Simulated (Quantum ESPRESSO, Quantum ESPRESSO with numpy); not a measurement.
# BAs: deformation potentials from strained cells, part 2 of 2

What does a small strain do to the gap and valleys of BAs? The cell was relaxed beforehand at this level; its volume lies 4.3 % under that of the starting entry.

Quantum ESPRESSO 7.5; DFT LDA, scalar-relativistic, plane waves, GBRV ultrasoft pseudopotentials.

So far. Step 2 (Ground state): At this level the gap is 1.08 eV on the k-mesh of the self-consistent run, which can miss the band edges. Step 3 (Curvature at the band edges): The refined gap is 1.043 eV, 39 meV under the value on the ground-state mesh, which misses an extremum.

### Step 9. Strained cell: along x, +1 %

The input, bands.in:

```
&CONTROL
  verbosity = 'high'
  calculation   = 'bands'
  prefix        = 'x'
  outdir        = './tmp'
  pseudo_dir    = './pseudo'
/
&SYSTEM
  nbnd = 16
  ibrav       = 0
  nat         = 4
  ntyp        = 2
  ecutwfc     = 40.0
  ecutrho     = 240.0
  occupations = 'fixed'
/
&ELECTRONS
  diago_full_acc = .true.
  diago_thr_init = 1.0d-9
  conv_thr         = 1.0d-10
  mixing_beta      = 0.7
  electron_maxstep = 100
/
ATOMIC_SPECIES
 B      10.8100  B.upf
 As     74.9216  As.upf
CELL_PARAMETERS angstrom
     3.374030480    0.000000000    0.000000000
    -1.687015240    2.893065454    0.000000000
     0.000000000    0.000000000    5.531452356
ATOMIC_POSITIONS crystal
 B      0.332985394   0.665970789   0.374837864
 B      0.667014606   0.334029211   0.874837864
 As     0.332948917   0.665897834   0.000161136
 As     0.667051083   0.334102166   0.500161136
K_POINTS crystal
 5
   0.500000000  0.500000000  0.000000000 1
   0.000000000  0.500000000  0.000000000 1
   0.500000000  0.000000000  0.000000000 1
   0.333333333  0.333333333  0.000000000 1
   0.000000000  0.000000000  0.000000000 1
```

Launch:

```
$ OMP_NUM_THREADS=1 mpirun -n 4 pw.x -nk 4 -in bands.in > bands.out
```

What it wrote:

```text
[banner, memory and clock lines left out]
Program PWSCF v.7.5

     Atomic positions and unit cell read from directory:
     ./tmp/x.save/

     Message from routine setup:
     using ibrav=0 with symmetry is DISCOURAGED, use correct ibrav instead

     G-vector sticks info

     bravais-lattice index     =            0
     lattice parameter (alat)  =       6.3760  a.u.
     unit-cell volume          =     364.3704 (a.u.)^3
     number of atoms/cell      =            4
     number of atomic types    =            2
     number of electrons       =        16.00
[...]
k = 0.0000 0.5831 0.0000 (  1574 PWs)   bands (ev):

    -4.1993  -2.9139   0.1863   1.4889   2.5163   4.3394   4.6905   6.5847
[...]
k = 0.5000 0.2916 0.0000 (  1574 PWs)   bands (ev):

[...]
k = 0.3333 0.5831 0.0000 (  1550 PWs)   bands (ev):

[...]
[... levels at further points cut ...]
          k = 0.0000 0.0000 0.0000 (  1545 PWs)   bands (ev):

    -6.9971  -4.1519  -0.3319   6.5518   6.6445   8.3806   8.6841   8.7715
    10.8665  11.3869  11.4820  11.9091  13.8642  14.4329  14.5285  17.4104

     XML data file, pseudopotentials, collected wavefunctions
```

The job ended after 1.5 s (4 MPI ranks of Arm Neoverse V2, shared host; peak memory 0.23 GiB).

From the highest filled level of the list; bands 1 to 8 are filled. Levels at the listed points:

```csv
k1,k2,k3,band 6 (eV),band 7 (eV),band 8 (eV),band 9 (eV),band 10 (eV),band 11 (eV)
0.5,0.5,0,-4.306,-4.102,-2.065,1.037,3.707,4.169
0,0.5,0,-4.432,-4.081,-2.187,0.8657,3.53,4.1
0.5,0,0,-4.306,-4.102,-2.065,1.037,3.707,4.169
0.3333,0.3333,0,-4.923,-4.893,-4.642,1.197,6.133,6.199
0,0,0,-0.391,-0.0874,0,2.095,2.615,2.711
```

### Step 10. Ground state of the strained cell: along x, -1 %

The opposite sign, so that central differences cancel the even orders.

The cell differs from the one that the last finished run ended in (a 3.374 → 3.307 Å, b 3.349 → 3.332 Å, γ 120.2 → 119.8°).

The input, relax.in:

```
&CONTROL
  calculation   = 'relax'
  prefix        = 'x'
  outdir        = './tmp'
  pseudo_dir    = './pseudo'
  tprnfor       = .true.
  tstress       = .true.
  forc_conv_thr = 1.5d-04
  etot_conv_thr = 1.0d-06
  nstep         = 40
/
&SYSTEM
  ibrav       = 0
  nat         = 4
  ntyp        = 2
  ecutwfc     = 40.0
  ecutrho     = 240.0
  occupations = 'fixed'
  nbnd        = 10
/
&ELECTRONS
  conv_thr         = 1.0d-10
  mixing_beta      = 0.7
  electron_maxstep = 100
/
&IONS
/
ATOMIC_SPECIES
 B      10.8100  B.upf
 As     74.9216  As.upf
CELL_PARAMETERS angstrom
     3.307217995    0.000000000    0.000000000
    -1.653608998    2.893065454    0.000000000
     0.000000000    0.000000000    5.531452356
ATOMIC_POSITIONS crystal
 B      0.333333333   0.666666667   0.374548371
 B      0.666666667   0.333333333   0.874548371
 As     0.333333333   0.666666667   0.000450629
 As     0.666666667   0.333333333   0.500450629
K_POINTS automatic
 6 6 4 0 0 0
```

Launch:

```
$ OMP_NUM_THREADS=1 mpirun -n 4 pw.x -nk 4 -in relax.in > relax.out
```

What it wrote:

```text
[banner, memory and clock lines left out]
Program PWSCF v.7.5

     Message from routine setup:
     using ibrav=0 with symmetry is DISCOURAGED, use correct ibrav instead

     G-vector sticks info

     bravais-lattice index     =            0
     lattice parameter (alat)  =       6.2497  a.u.
     unit-cell volume          =     357.1551 (a.u.)^3
     number of atoms/cell      =            4
     number of atomic types    =            2
     number of electrons       =        16.00
[...]
bfgs converged in   4 scf cycles and   3 bfgs steps
     (criteria: energy <  1.0E-06 Ry, force <  1.5E-04 Ry/Bohr)

     End of BFGS Geometry Optimization

     Final energy             =     -92.3801531537 Ry

     File ./tmp/x.bfgs deleted, as requested
Begin final coordinates

ATOMIC_POSITIONS (crystal)
[...]
As               0.3337349242        0.6674698493        0.0006646788
As               0.6662650758        0.3325301507        0.5006646788
End final coordinates

     XML data file, charge density, pseudopotentials, collected wavefunctions
[key lines of the parts left out:]
!    total energy              =     -92.38015315 Ry
convergence has been achieved in   3 iterations
```

Wall time 9.3 s (4 MPI ranks); peak memory 0.23 GiB; 37 s of CPU time.

No atom moved by 0.005 Å in the relaxation.

### Step 11. Strained cell: along x, -1 %

Edit bands.in of step 9 so:

```diff
@@ -27,10 +27,10 @@
 CELL_PARAMETERS angstrom
-     3.374030480    0.000000000    0.000000000
-    -1.687015240    2.893065454    0.000000000
+     3.307217995    0.000000000    0.000000000
+    -1.653608998    2.893065454    0.000000000
      0.000000000    0.000000000    5.531452356
 ATOMIC_POSITIONS crystal
- B      0.332985394   0.665970789   0.374837864
- B      0.667014606   0.334029211   0.874837864
- As     0.332948917   0.665897834   0.000161136
- As     0.667051083   0.334102166   0.500161136
+ B      0.333705715   0.667411432   0.374334321
+ B      0.666294285   0.332588568   0.874334321
+ As     0.333734924   0.667469849   0.000664679
+ As     0.666265076   0.332530151   0.500664679
 K_POINTS crystal
```

Launch:

```
$ OMP_NUM_THREADS=1 mpirun -n 4 pw.x -nk 4 -in bands.in > bands.out
```

What it wrote:

```text
[banner, memory and clock lines left out]
Program PWSCF v.7.5

     Atomic positions and unit cell read from directory:
     ./tmp/x.save/

     Message from routine setup:
     using ibrav=0 with symmetry is DISCOURAGED, use correct ibrav instead

     G-vector sticks info

     bravais-lattice index     =            0
     lattice parameter (alat)  =       6.2497  a.u.
     unit-cell volume          =     357.1551 (a.u.)^3
     number of atoms/cell      =            4
     number of atomic types    =            2
     number of electrons       =        16.00
[...]
k = 0.0000 0.5716 0.0000 (  1558 PWs)   bands (ev):

    -4.1052  -2.7787   0.2662   1.6189   2.6375   4.7593   4.8381   6.9874
[...]
k = 0.5000 0.2858 0.0000 (  1536 PWs)   bands (ev):

[...]
k = 0.3333 0.5716 0.0000 (  1516 PWs)   bands (ev):

[...]
[... levels at further points cut ...]
          k = 0.0000 0.0000 0.0000 (  1521 PWs)   bands (ev):

    -6.9082  -4.0635  -0.2203   6.8595   6.9633   8.5923   8.9806   9.0785
    11.3903  11.7736  11.8210  12.0423  14.4531  14.8285  14.8601  17.8141

     XML data file, pseudopotentials, collected wavefunctions
```

It took 1.6 s on 4 MPI ranks; peak memory 0.23 GiB; 5.7 s of CPU time.

From the highest filled level of the list; bands 1 to 8 are filled. Levels at the listed points:

```csv
k1,k2,k3,band 6 (eV),band 7 (eV),band 8 (eV),band 9 (eV),band 10 (eV),band 11 (eV)
0.5,0.5,0,-4.455,-4.212,-2.219,0.9503,3.604,4.074
0,0.5,0,-4.319,-4.24,-2.091,1.13,3.759,4.173
0.5,0,0,-4.455,-4.212,-2.219,0.9503,3.604,4.074
0.3333,0.3333,0,-5.042,-5.013,-4.818,1.058,6.164,6.218
0,0,0,-0.4861,-0.0979,0,2.312,2.695,2.743
```

### Step 12. Ground state of the strained cell: along z, +1 %

A stretch along z gives the potentials and stresses for that axis.

The cell differs from the one that the last finished run ended in (a 3.307 → 3.341 Å, b 3.332 → 3.341 Å, c 5.531 → 5.587 Å, γ 119.8 → 120.0°).

Edit relax.in of step 10 so:

```diff
@@ -31,5 +31,5 @@
 CELL_PARAMETERS angstrom
-     3.307217995    0.000000000    0.000000000
-    -1.653608998    2.893065454    0.000000000
-     0.000000000    0.000000000    5.531452356
+     3.340624237    0.000000000    0.000000000
+    -1.670312119    2.893065454    0.000000000
+     0.000000000    0.000000000    5.586766880
 ATOMIC_POSITIONS crystal
```

Launch:

```
$ OMP_NUM_THREADS=1 mpirun -n 4 pw.x -nk 4 -in relax.in > relax.out
```

What it wrote:

```text
[banner, memory and clock lines left out]
Program PWSCF v.7.5

     Message from routine setup:
     using ibrav=0 with symmetry is DISCOURAGED, use correct ibrav instead

     G-vector sticks info

     bravais-lattice index     =            0
     lattice parameter (alat)  =       6.3129  a.u.
     unit-cell volume          =     364.3704 (a.u.)^3
     number of atoms/cell      =            4
     number of atomic types    =            2
     number of electrons       =        16.00
[...]
bfgs converged in   4 scf cycles and   3 bfgs steps
     (criteria: energy <  1.0E-06 Ry, force <  1.5E-04 Ry/Bohr)

     End of BFGS Geometry Optimization

     Final energy             =     -92.3801530651 Ry

     File ./tmp/x.bfgs deleted, as requested
Begin final coordinates

ATOMIC_POSITIONS (crystal)
[...]
As               0.3333333330        0.6666666670        0.0007842934
As               0.6666666670        0.3333333330        0.5007842934
End final coordinates

     XML data file, charge density, pseudopotentials, collected wavefunctions
[key lines of the parts left out:]
!    total energy              =     -92.38015307 Ry
convergence has been achieved in   2 iterations
```

It took 6.5 s on 4 MPI ranks; peak memory 0.23 GiB.

### Step 13. Strained cell: along z, +1 %

Edit bands.in of step 11 so:

```diff
@@ -27,10 +27,10 @@
 CELL_PARAMETERS angstrom
-     3.307217995    0.000000000    0.000000000
-    -1.653608998    2.893065454    0.000000000
-     0.000000000    0.000000000    5.531452356
+     3.340624237    0.000000000    0.000000000
+    -1.670312119    2.893065454    0.000000000
+     0.000000000    0.000000000    5.586766880
 ATOMIC_POSITIONS crystal
- B      0.333705715   0.667411432   0.374334321
- B      0.666294285   0.332588568   0.874334321
- As     0.333734924   0.667469849   0.000664679
- As     0.666265076   0.332530151   0.500664679
+ B      0.333333333   0.666666667   0.374214707
+ B      0.666666667   0.333333333   0.874214707
+ As     0.333333333   0.666666667   0.000784293
+ As     0.666666667   0.333333333   0.500784293
 K_POINTS crystal
```

Launch:

```
$ OMP_NUM_THREADS=1 mpirun -n 4 pw.x -nk 4 -in bands.in > bands.out
```

What it wrote:

```text
[banner, memory and clock lines left out]
Program PWSCF v.7.5

     Atomic positions and unit cell read from directory:
     ./tmp/x.save/

     Message from routine setup:
     using ibrav=0 with symmetry is DISCOURAGED, use correct ibrav instead

     G-vector sticks info

     bravais-lattice index     =            0
     lattice parameter (alat)  =       6.3129  a.u.
     unit-cell volume          =     364.3704 (a.u.)^3
     number of atoms/cell      =            4
     number of atomic types    =            2
     number of electrons       =        16.00
[...]
k = 0.0000 0.5774 0.0000 (  1574 PWs)   bands (ev):

    -4.2019  -2.9264   0.1088   1.4133   2.5129   4.5020   4.6794   6.6549
[...]
k = 0.5000 0.2887 0.0000 (  1574 PWs)   bands (ev):

[...]
k = 0.3333 0.5774 0.0000 (  1530 PWs)   bands (ev):

[...]
[... levels at further points cut ...]
          k = 0.0000 0.0000 0.0000 (  1557 PWs)   bands (ev):

    -6.9974  -4.2604  -0.3438   6.7083   6.7083   8.3044   8.7523   8.7523
    11.1098  11.5261  11.5261  11.6279  13.9696  14.4817  14.4817  17.4987

     XML data file, pseudopotentials, collected wavefunctions
```

It took 1.5 s on 4 MPI ranks; peak memory 0.23 GiB.

From the highest filled level of the list; bands 1 to 8 are filled. Levels at the listed points:

```csv
k1,k2,k3,band 6 (eV),band 7 (eV),band 8 (eV),band 9 (eV),band 10 (eV),band 11 (eV)
0.5,0.5,0,-4.25,-4.073,-2.097,1.109,3.657,4.093
0,0.5,0,-4.25,-4.073,-2.097,1.109,3.657,4.093
0.5,0,0,-4.25,-4.073,-2.097,1.109,3.657,4.093
0.3333,0.3333,0,-4.866,-4.866,-4.695,1.167,6.074,6.074
0,0,0,-0.4479,0,0,2.357,2.774,2.774
```

### Step 14. Ground state of the strained cell: along z, -1 %

The opposite sign, so that central differences cancel the even orders.

The cell differs from the one that the last finished run ended in (c 5.587 → 5.476 Å).

Edit relax.in of step 12 so:

```diff
@@ -33,3 +33,3 @@
     -1.670312119    2.893065454    0.000000000
-     0.000000000    0.000000000    5.586766880
+     0.000000000    0.000000000    5.476137832
 ATOMIC_POSITIONS crystal
```

Launch:

```
$ OMP_NUM_THREADS=1 mpirun -n 4 pw.x -nk 4 -in relax.in > relax.out
```

What it wrote:

```text
[banner, memory and clock lines left out]
Program PWSCF v.7.5

     Message from routine setup:
     using ibrav=0 with symmetry is DISCOURAGED, use correct ibrav instead

     G-vector sticks info

     bravais-lattice index     =            0
     lattice parameter (alat)  =       6.3129  a.u.
     unit-cell volume          =     357.1551 (a.u.)^3
     number of atoms/cell      =            4
     number of atomic types    =            2
     number of electrons       =        16.00
[...]
bfgs converged in   4 scf cycles and   3 bfgs steps
     (criteria: energy <  1.0E-06 Ry, force <  1.5E-04 Ry/Bohr)

     End of BFGS Geometry Optimization

     Final energy             =     -92.3801619364 Ry

     File ./tmp/x.bfgs deleted, as requested
Begin final coordinates

ATOMIC_POSITIONS (crystal)
[...]
As               0.3333333330        0.6666666670       -0.0000415130
As               0.6666666670        0.3333333330        0.4999584870
End final coordinates

     XML data file, charge density, pseudopotentials, collected wavefunctions
[key lines of the parts left out:]
!    total energy              =     -92.38016194 Ry
convergence has been achieved in   2 iterations
```

It took 6.4 s on 4 MPI ranks; peak memory 0.23 GiB.

### Step 15. Strained cell: along z, -1 %

Edit bands.in of step 13 so:

```diff
@@ -29,8 +29,8 @@
     -1.670312119    2.893065454    0.000000000
-     0.000000000    0.000000000    5.586766880
+     0.000000000    0.000000000    5.476137832
 ATOMIC_POSITIONS crystal
- B      0.333333333   0.666666667   0.374214707
- B      0.666666667   0.333333333   0.874214707
- As     0.333333333   0.666666667   0.000784293
- As     0.666666667   0.333333333   0.500784293
+ B      0.333333333   0.666666667   0.375040513
+ B      0.666666667   0.333333333   0.875040513
+ As     0.333333333   0.666666667  -0.000041513
+ As     0.666666667   0.333333333   0.499958487
 K_POINTS crystal
```

Launch:

```
$ OMP_NUM_THREADS=1 mpirun -n 4 pw.x -nk 4 -in bands.in > bands.out
```

What it wrote:

```text
[banner, memory and clock lines left out]
Program PWSCF v.7.5

     Atomic positions and unit cell read from directory:
     ./tmp/x.save/

     Message from routine setup:
     using ibrav=0 with symmetry is DISCOURAGED, use correct ibrav instead

     G-vector sticks info

     bravais-lattice index     =            0
     lattice parameter (alat)  =       6.3129  a.u.
     unit-cell volume          =     357.1551 (a.u.)^3
     number of atoms/cell      =            4
     number of atomic types    =            2
     number of electrons       =        16.00
[...]
k = 0.0000 0.5774 0.0000 (  1546 PWs)   bands (ev):

    -4.1030  -2.7648   0.3462   1.6978   2.6439   4.5880   4.8550   6.9096
[...]
k = 0.5000 0.2887 0.0000 (  1546 PWs)   bands (ev):

[...]
k = 0.3333 0.5774 0.0000 (  1512 PWs)   bands (ev):

[...]
[... levels at further points cut ...]
          k = 0.0000 0.0000 0.0000 (  1521 PWs)   bands (ev):

    -6.9084  -3.9516  -0.2046   6.7973   6.7973   8.6751   9.0019   9.0019
    11.1891  11.6784  11.6784  12.3189  14.4225  14.8081  14.8081  17.7174

     XML data file, pseudopotentials, collected wavefunctions
```

Wall time 1.6 s (4 MPI ranks); peak memory 0.23 GiB; 6.1 s of CPU time.

From the highest filled level of the list; bands 1 to 8 are filled. Levels at the listed points:

```csv
k1,k2,k3,band 6 (eV),band 7 (eV),band 8 (eV),band 9 (eV),band 10 (eV),band 11 (eV)
0.5,0.5,0,-4.414,-4.147,-2.092,0.9714,3.752,4.246
0,0.5,0,-4.414,-4.147,-2.092,0.9714,3.752,4.246
0.5,0,0,-4.414,-4.147,-2.092,0.9714,3.752,4.246
0.3333,0.3333,0,-4.972,-4.972,-4.67,1.188,6.368,6.368
0,0,0,-0.3268,0,0,2.187,2.676,2.676
```

### Step 16. Deformation potentials

Levels of different cells share no zero. Differences between bands need none; single edges are taken against the potential at the nuclei.

This step: DFT LDA, scalar-relativistic, plane waves, GBRV ultrasoft pseudopotentials (Quantum ESPRESSO with numpy post-processing).

Numbers from this step:

| Property | Result |
| --- | --- |
| modulus for uniform scaling (Voigt) | 148.3 GPa |
| conduction volume potential | 2.081 eV, from the electrostatic potential at the nuclei |
| valence volume potential | 0.977 eV, from the electrostatic potential at the nuclei |
| longitudinal constants | 345.4, 345.4, 391.2 GPa, along x, y and z of the run's Cartesian frame, ions relaxed |
| effective acoustic potentials | 9.12, 3.85 eV, electrons and holes, as the scattering model takes them: the volume part, with a shear part where a uniaxial potential or b and d were obtained; below cubic symmetry the r.m.s. over the strain directions that were run, each counted once |
| bulk modulus | 148.2 GPa |
| volume deformation potential of the gap | 1.104 eV, dE_gap/dlnV |
| pressure coefficient of the gap | -7.1 meV/GPa |

Central differences at +-0.01; hydro per unit volume strain; mean over a degenerate set; potential at the nuclei: smooth potential under a Gaussian of 0.2 Å, mean over atoms; neither reference gives absolute potentials. Deformation, by row:

```csv
strain,band,point,kx (Å⁻¹),ky (Å⁻¹),kz (Å⁻¹),"dE/d(strain), from the electrostatic potential at the nuclei (eV)",the same from the deepest semicore band (eV),lowest branch less the mean (eV),highest branch less the mean (eV)
hydro,conduction,M,-0.94,0.543,0,2.081,-,-,-
hydro,conduction,K,-1.254,0,0,5.052,-,-,-
hydro,valence,Γ,0,0,0,0.977,-,0,0
xx,conduction,M,-0.94,0.543,0,4.092,-,-,-
xx,conduction,M,0,-1.086,0,-13.45,-,-,-
xx,conduction,K,-1.254,0,0,6.693,-,-,-
xx,valence,Γ,0,0,0,0.011,-,-4.631,4.631
zz,conduction,M,-0.94,0.543,0,9.737,-,-,-
zz,conduction,K,-1.254,0,0,1.809,-,-,-
zz,valence,Γ,0,0,0,2.857,-,0,0
```

One per cent more volume, by uniform scaling, moves the gap of 1.04 eV by +11 meV.

### Step 17. What came out

```json
{
 "modulus for uniform scaling (Voigt)": "148.3 GPa",
 "conduction volume potential": "2.081 eV, from the electrostatic potential at the nuclei",
 "valence volume potential": "0.977 eV, from the electrostatic potential at the nuclei",
 "longitudinal constants": "345.4, 345.4, 391.2 GPa, along x, y and z of the run's Cartesian frame, ions relaxed",
 "effective acoustic potentials": "9.12, 3.85 eV, electrons and holes, as the scattering model takes them: the volume part, with a shear part where a uniaxial potential or b and d were obtained; below cubic symmetry the r.m.s. over the strain directions that were run, each counted once",
 "bulk modulus": "148.2 GPa",
 "volume deformation potential of the gap": "1.104 eV, dE_gap/dlnV",
 "pressure coefficient of the gap": "-7.1 meV/GPa"
}
```

The gap changes by 1.10 eV per unit of uniform volume strain, and by -7 meV per GPa of hydrostatic pressure. Uniform shrinking of the cell narrows the gap. Differences between bands need no reference. Shifts of a single edge depend on the reference, and the one used here is not absolute. The order of the valleys is fragile: by their volume potentials in LDA the K valley drops below the M valley at a volume change of about -4.4 %. Spin–orbit coupling is left out, which can shift and split bands of the heavier elements. Below cubic symmetry pressure strains the axes unequally, so the pressure coefficient is built from the potentials along the axes and differs from −a/B.

[Launcher and loader lines and one remark on files are left out of these logs.]

[Logs are printed without paths, hosts, clocks, repeated set-up lines and the standing remarks that a program may print on its own settings, such as how far it seeks lower states.]

[Hosts, paths, dates, database ids (printed as entryN), source tags and the programs' standing remarks are cut or masked in the printed files.]
